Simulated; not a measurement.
# Co_Ga (−1) in a 54-atom cell of GaN (F-43m), part 2 of 2

One charge state (−1) of a substitutional impurity in GaN (F-43m), run in a cell of 54 host atoms with 1 Ga taken out and 1 Co put in.

Plane-wave PAW DFT, r2SCAN; relaxation and single points of a defect supercell at fixed charge in a uniform background.

So far: Starting point; Relaxation, r2SCAN.

**3. Levels and charges at this geometry**

Level of this step: plane-wave PAW DFT, r2SCAN; single point of a charged defect supercell on the structure relaxed with r2SCAN; PAW set soft_1.

This run also reports how far each state near the gap is spread, and the spin density at the nuclei.

qm1_M3.point/input.yaml reads:

```yaml
crystal:
  checkpoint: "../qm1_M3.relax.run"
  host: checkpoint
total_charge: -1
basis:
  ecutwfc: 500
  xc_grid: 2
hamiltonian:
  xc: r2scan
  pseudopotentials: { kind: paw, paw: { folder: soft_1 } }
kpoints:
  mp_grid: { grid: [2, 2, 2], shift: [0.5, 0.5, 0.5] }
magnetization:
  spin_polarized: true
  initial_magnetization: 3
  spin_locking: { lock_magnetization: hard }
scf:
  occupations: { method: fixed }
  max_iter: 80
output:
  forces: true
  eigenvalues: true
  charged_corrections:
    epsilon: 6.0
    static_epsilon: 10.56
    defect_position: [0.333333, 0.666667, 0.666667]
  eigenstates: { localisation: true }
  populations: true
  efg: {}
checkpoint:
  read: "../qm1_M3.relax.run"
  write: "../qm1_M3.point.run"
  compress: false
  write_wavefunctions: false
  write_every: 100000
```

On the command line:

```sh
> dft run input.yaml --threads 4 --pin off --max-ram 15073MiB --backend cpu --events-out ev --progress --plain --runs-dir out
```

Numbers of over 12 decimals in the logs are rounded to 6 here.

The program printed:

```text
[...]
crystal.checkpoint: the structure is that of <dir>, a `relax` run, at its step 4: its result, under r2scan at a charge of -1 e; 54 atoms read, 1 with a starting moment; crystal.structure_sha256 for this input is
[...]
Crystal: 54 atoms, lattice volume = 614.353 Å³
Basis set: ecut = 500 eV, 15593 PW (Γ), exchange–correlation on 144×144×144 points (8 copies of the dense FFT grid, shifted against one another)
Bands: 301, of which v1, the nominal top of the filled ones, is band 246 counted from 1 (245 counted from 0)
Symmetry: 1 space group operations
[...]
k-points: 4 of 8 (time reversal used)
[...]
Stability of the state it starts from, as read at its close in the collinear treatment: not read, because the mixer in use, unlike msr1, does not test its closes by its own steps (another_mixer); its run was given moments
Starting moments: Σ|m| = 3 μB on 1 of 54 sites; this step starts from the density that it was given
[...]
SCF iter   2: F=-114090.180997 eV  HF=-114090.180997 eV  |F-HF|=9.46e-9  |Δ(HF+E_count)|=   7.79e-9  Δρ=6.20e-7 (↑5.09e-7 ↓6.20e-7)  dr2=2.22e-9  dr2_τ=1.23e-11  dr2_m=3.14e-11  M=3.000 μB ∫|m|=3.064 μB  ethr=1.00e-12  ⟨swp⟩=1.0  Hψ=5426  notcnv=0
SCF 1 converged in 2 iterations: F = -114090.180997 eV  dr2 = 2.22e-9
[...]
this state was not tested for a lower state beside it, because the mixer in use, unlike msr1, does not test its closes by its own steps (another_mixer; see scf.mixing.algorithm and scf.lower_state_search)
SCF converged after 2 iterations
Magnetization: 3.0000 μB (247.0000 up, 244.0000 down)
Absolute magnetization: 3.0618 μB (∫|ρ↑−ρ↓|, with the PAW one-centre terms)
[...]
Per-site moments (μB) at R_I (Å): [(6.0131576087873095e-5, 0.802679), (0.000109086, 0.804815), (5.7176003052508105e-5, 0.802726), [... 51 left out ...]
Free energy (F): -114090.180997 eV
[...]
Internal energy: -114090.180997 eV  (E = F + TS)
E sigma→0 (E₀):  -114090.180997 eV
Fermi energy:    10.822723 (↑ 10.342500, ↓ 10.822723) eV
[...]
--- Forces (eV/Å), atoms counted from 1 ---
  atom   1  Ga    -0.00414331    -0.00222281     0.00005690
  atom   2  N      0.00271423     0.00228599     0.00183831
  [... 2 atoms left out ...]
  atom   5  Ga    -0.00487027     0.00737158     0.00142654
  [... 12 atoms left out ...]
  atom  18  N     -0.00584496     0.01239276     0.01450092
  [... 2 atoms left out ...]
  atom  21  Ga     0.00222851     0.00591889    -0.00326439
  [... 1 atom left out ...]
  atom  23  Ga    -0.00756550    -0.00064143    -0.00772912
  [... 6 atoms left out ...]
  atom  30  N      0.00588600    -0.00881354     0.00898969
  atom  31  Ga    -0.00888310    -0.00896387     0.00095278
  [... 2 atoms left out ...]
  atom  34  N      0.01395740     0.01163422    -0.01201740
  atom  35  Co    -0.01059004    -0.00952448    -0.00377006
  atom  36  N     -0.00309871    -0.00161145    -0.00560079
  [... 16 atoms left out ...]
  atom  53  Ga    -0.00040671    -0.00520784    -0.00688585
  [... 1 atom left out ...]
  max |Σ_I F_I| component: 6.05e-3 eV/Å
--- PAW observables at the nuclei: V_zz in 10²¹ V/m², potentials from the cell's mean, atoms counted from 1 ---
  [... 8 lines on atoms farther from the defect left out ...]
  atom   5  Ga V_zz =    -2.643770   η = 0.2788   by run symmetry: allowed
            electrostatic potential = -4135.276033 V   contact ρ = 191345.909825 e/Å³   contact ρ_s (e/Å³): all electrons +0.053331, valence +0.050076
  [... 24 lines on atoms farther from the defect left out ...]
  atom  18  N  V_zz =    -2.252278   η = 0.0287   by run symmetry: allowed
[...]
atom  21  Ga V_zz =    -2.655219   η = 0.2736   by run symmetry: allowed
[...]
atom  23  Ga V_zz =    -2.636923   η = 0.2558   by run symmetry: allowed
[...]
atom  30  N  V_zz =    -2.250012   η = 0.0292   by run symmetry: allowed
[...]
atom  31  Ga V_zz =    -2.631736   η = 0.2582   by run symmetry: allowed
[...]
atom  34  N  V_zz =    -2.251012   η = 0.0292   by run symmetry: allowed
[...]
atom  35  Co V_zz =    +0.039056   η = 0.1851   by run symmetry: allowed
[...]
atom  36  N  V_zz =    -2.191411   η = 0.0013   by run symmetry: allowed
[...]
atom  53  Ga V_zz =    -2.645057   η = 0.2557   by run symmetry: allowed
[...]
--- Charged-cell corrections in eV (Makov–Payne, q = -1.000 e, ε = 6.000 of the electrons, 10.560 with the ions) ---
[...]
E_corr1          = +0.407697  (monopole, q²α_M/2εL)
  F Makov-Payne    = n/a  (the rows are of the electrons' constant alone; dft place-levels tells what screens the charge)
[...]
--- Band table (eV; the first three rows and the last of 8) ---
[...]
[... further k-points left out ...]
--- Löwdin populations: 54 sites ---
  site symbol       q [e]    m [muB]
     0     Ga     12.1784    -0.0001
     1      N      5.8147     0.0002
  [... 2 atoms left out ...]
     4     Ga     12.1962     0.0027
  [... 12 atoms left out ...]
    17      N      5.9023     0.0997
  [... 2 atoms left out ...]
    20     Ga     12.1961     0.0027
  [... 1 atom left out ...]
    22     Ga     12.1961     0.0032
  [... 6 atoms left out ...]
    29      N      5.9023     0.0997
    30     Ga     12.1961     0.0031
  [... 2 atoms left out ...]
    33      N      5.9023     0.0996
    34     Co     15.8152     2.4550
    35      N      5.9025     0.0985
  [... 16 atoms left out ...]
    52     Ga     12.1961     0.0032
  [... 1 atom left out ...]
  spilling = 0.001896 (of n_electrons = 491.000000)
```

Run time: 2.4 min. Hardware: 4 threads of Arm Neoverse V1, shared host; peak memory 4.9 GiB; 9.2 min of CPU time.

From eigenstates.tsv, first k-point; energies on the run's zero. The participation number counts the atoms that a state is spread over, of 54; bands count from 0.

```
spin  band  energy (eV)  occupation  participation  largest share on  share
down   238        8.896        1.00           35.4               N24   0.04
down   239        8.896        1.00           35.4               N32   0.04
down   240        9.312        1.00           35.6               N32   0.04
down   241        9.312        1.00           35.6               N54   0.04
down   242       10.755        1.00            1.5              Co35   0.82
down   243       10.755        1.00            1.5              Co35   0.82
down   244       12.300        0.00           52.4              Co35   0.03
down   245       13.132        0.00            2.5              Co35   0.62
down   246       13.239        0.00            2.3              Co35   0.65
down   247       13.240        0.00            2.3              Co35   0.65
down   248       14.098        0.00           52.1               N10   0.03
  up   241        9.197        1.00           30.5               N38   0.05
  up   242        9.590        1.00            2.3              Co35   0.66
  up   243        9.590        1.00            2.3              Co35   0.66
  up   244       10.048        1.00            4.2              Co35   0.41
  up   245       10.342        1.00            5.2              Co35   0.35
  up   246       10.342        1.00            5.2              Co35   0.35
  up   247       12.315        0.00           52.9               N38   0.02
  up   248       14.072        0.00           52.8              Ga37   0.02
  up   249       14.132        0.00           48.2               Ga9   0.03
  up   250       14.134        0.00           49.8              Ga39   0.03
  up   251       14.134        0.00           49.8              Ga27   0.03
```

Under r2SCAN at the first k-point of a 2×2×2 shifted mesh, the highest filled state is spin down, spread over 1 of 54 atoms, and the lowest empty one, 1.55 eV above it, is spin down, spread over 52 of 54 atoms.

Löwdin populations of the atoms near the centre, and their excess over far atoms of the same element, which can also hold differences between inequivalent host sites (the log counts sites from 0):

```
atom  distance from the centre (Å)  electrons  excess
Co35                          0.01     15.815       -
 N36                          1.99      5.902   0.085
 N18                          2.00      5.902   0.085
 N34                          2.00      5.902   0.085
 N30                          2.00      5.902   0.085
Ga23                          3.16     12.196   0.018
Ga31                          3.16     12.196   0.018
Ga53                          3.16     12.196   0.018
```

The largest moments in the atoms' spheres: Co35 2.28, N30 0.06, N34 0.06, N18 0.06, N36 0.06, N42 0.01 μB.

Isotropic hyperfine couplings from the contact spin densities (Fermi contact term with core polarisation, no dipolar part), the largest:

```
atom  isotope  distance from the centre (Å)  contact spin density (e/Å³)  A (MHz)
Co35     59Co                          0.01                        -1.55    -81.2
 N36      14N                          1.99                        0.397      6.3
 N34      14N                          2.00                        0.392      6.3
 N30      14N                          2.00                        0.392      6.2
 N18      14N                          2.00                        0.391      6.2
Ga29     69Ga                          3.17                       0.0835      4.4
Ga17     69Ga                          3.17                       0.0834      4.4
Ga33     69Ga                          3.17                       0.0830      4.4
Ga23     69Ga                          3.16                       0.0696      3.7
Ga53     69Ga                          3.16                       0.0696      3.7
```

From the caveats of place-levels on the r2SCAN run of this state at a 2×2×2 shifted mesh, each cut to its opening words:

- charge −1 (3 μB): its alignment with the host at atomic sites is doubtful: the mean over the far sites moves by +0.1174 eV from their farther parts to their nearer, more than [...]
- charge −1 (3 μB): flagged: stability check not made

**4. Summary of results**

```json
{
 "charge": "−1",
 "total moment": "3.00 μB, locked in the input",
 "energy gained in the first finished relaxation of this state as set up": "1.44 eV, from the randomly displaced start",
 "largest displacement from the ideal sites": "0.05 Å",
 "neighbours of Co35": "N 2.00, N 2.00, N 2.00, N 2.00, Ga 3.16, Ga 3.17, Ga 3.17, Ga 3.17, Ga 3.17, Ga 3.17, Ga 3.17, Ga 3.17, Ga 3.17, Ga 3.17 Å",
 "correction by place-levels, image charge and alignment (r2SCAN)": "0.20 eV",
 "move of Co35 off its site": "0.00 Å",
 "highest filled state at the first k-point": "spin down, spread over 1 of 54 atoms",
 "lowest empty state at the first k-point": "1.55 eV above it, spin down, spread over 52 of 54 atoms",
 "largest moment in an atom's sphere": "2.28 μB on Co35",
 "largest contact hyperfine coupling": "-81 MHz (59Co, Co35)"
}
```

What this shows: At charge −1 the cell relaxes by 1.44 eV from its start (a figure that depends in part on that start) in its first finished relaxation; after the last one (r2SCAN) atoms stand up to 0.05 Å from the ideal sites; at the first k-point the highest filled state is spread over 1 of 54 atoms and the lowest empty one lies 1.55 eV above it. place-levels (r2SCAN) holds charge −1 at 3 μB (lowest) and 1 μB (0.87 eV over the lowest), and puts (0/−1) at 1.30 eV and (−1/−2) at 2.17 eV (with band filling) above the valence top, with a gap of 2.17 eV. The energy fell by 1.437 eV from the randomly displaced start; against the sites as typed, N36 ends farthest off, by 0.05 Å, once the mean shift is taken out. Against a neutral run at the same places, place-levels reads the difference in charge as narrow (1.12 Å where it is widest against the cell, wide from 1.35 Å); the carrier so read can be that of either run. Limits: r2SCAN makes the gap too small and tends to spread out bound carriers.

[Logs are printed without paths, hosts, clocks, repeated set-up lines and the standing remarks that a program may print on its own settings, such as how far it seeks lower states.]

[Hosts, paths, dates, database ids (printed as entryN), source tags and the programs' standing remarks are cut or masked in the printed files.]

[A defect's name tells the site on which it was built; relaxed atoms can leave that site.]

[For some hosts the program warned that the k-mesh of the response run may be too coarse for force constants and the static dielectric constant; such warnings are not shown here.]
